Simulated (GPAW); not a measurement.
MgTe (F-43m): refractive index against wavelength

The refractive index of MgTe (F-43m) below the direct gap (2.43 eV on the mesh) is read from one computed spectrum, n = √(Re ε).

Symmetry: F-43m, No. 216, cubic system. The conventional cell has a = 6.464 Å, b = 6.464 Å, c = 6.464 Å, α = 90.00°, β = 90.00°, γ = 90.00°. Around Te on site d lie 4 Mg at 2.80 Å. Around Mg on site a lie 4 Te at 2.80 Å.

Method: GPAW 26.7.0, PBE, RPA, k-mesh 9×9×9, local fields up to 50 eV, Lorentzian half width 0.15 eV.

Launch of the response step: `OMP_NUM_THREADS=1 python df.py`. The run took 93 s, its band step included, on 1 thread of Arm Neoverse V2 (shared host).

```tsv
wavelength (nm)	photon energy E (eV)	n
3000	0.413	2.2298
2000	0.620	2.2377
1550	0.800	2.2475
1310	0.946	2.2575
1064	1.165	?
850	1.459	2.3101
```

In the single-oscillator model n² − 1 = E₀E_d/(E₀² − E²), so 1/(n² − 1) = E₀/E_d − E²/(E₀E_d) is linear in E².

Working, on the rows shown:

| x = E² (eV²) | y = 1/(n² − 1) |
| --- | --- |
| 0.170801 | 0.251762 |
| 0.384302 | 0.249545 |
| 0.639837 | 0.246837 |
| 0.895757 | 0.244122 |
| 2.12762 | 0.230597 |

Means: x̄ = 0.84366, ȳ = 0.24457. Σ(x − x̄)(y − ȳ) = -0.02555, Σ(x − x̄)² = 2.357. Slope = -0.02555 / 2.357 = -0.01084; intercept = ȳ − slope · x̄ = 0.25372. Turned back into n, the line misses the rows shown by at most 0.00043.

Q: Fill in the last column of the withheld row.

A: At x = 1.3578 the line gives y = 0.239, that is 2.2769. The run gave 2.2763, so the interpolation is off by 0.00057, 0.7 % of the range in the table.

Refitted with all rows, the slope is -0.01082 and the intercept 0.25372. These give E₀ = √(intercept/−slope) = 4.84 eV and E_d = E₀/intercept = 19.1 eV; E₀ is 2.0 times the direct gap. The electronic limit at long wavelengths, without lattice vibrations, is n = √(1 + 1/intercept) = 2.223. Excitons are left out; PBE gaps are as a rule too small. The values come from a sum over the points of one k-mesh and carry its error, which grows as the direct gap shrinks. Spin-orbit coupling is left out.

[Logs are printed without paths, hosts, clocks, repeated set-up lines and the standing remarks that a program may print on its own settings, such as how far it seeks lower states.]
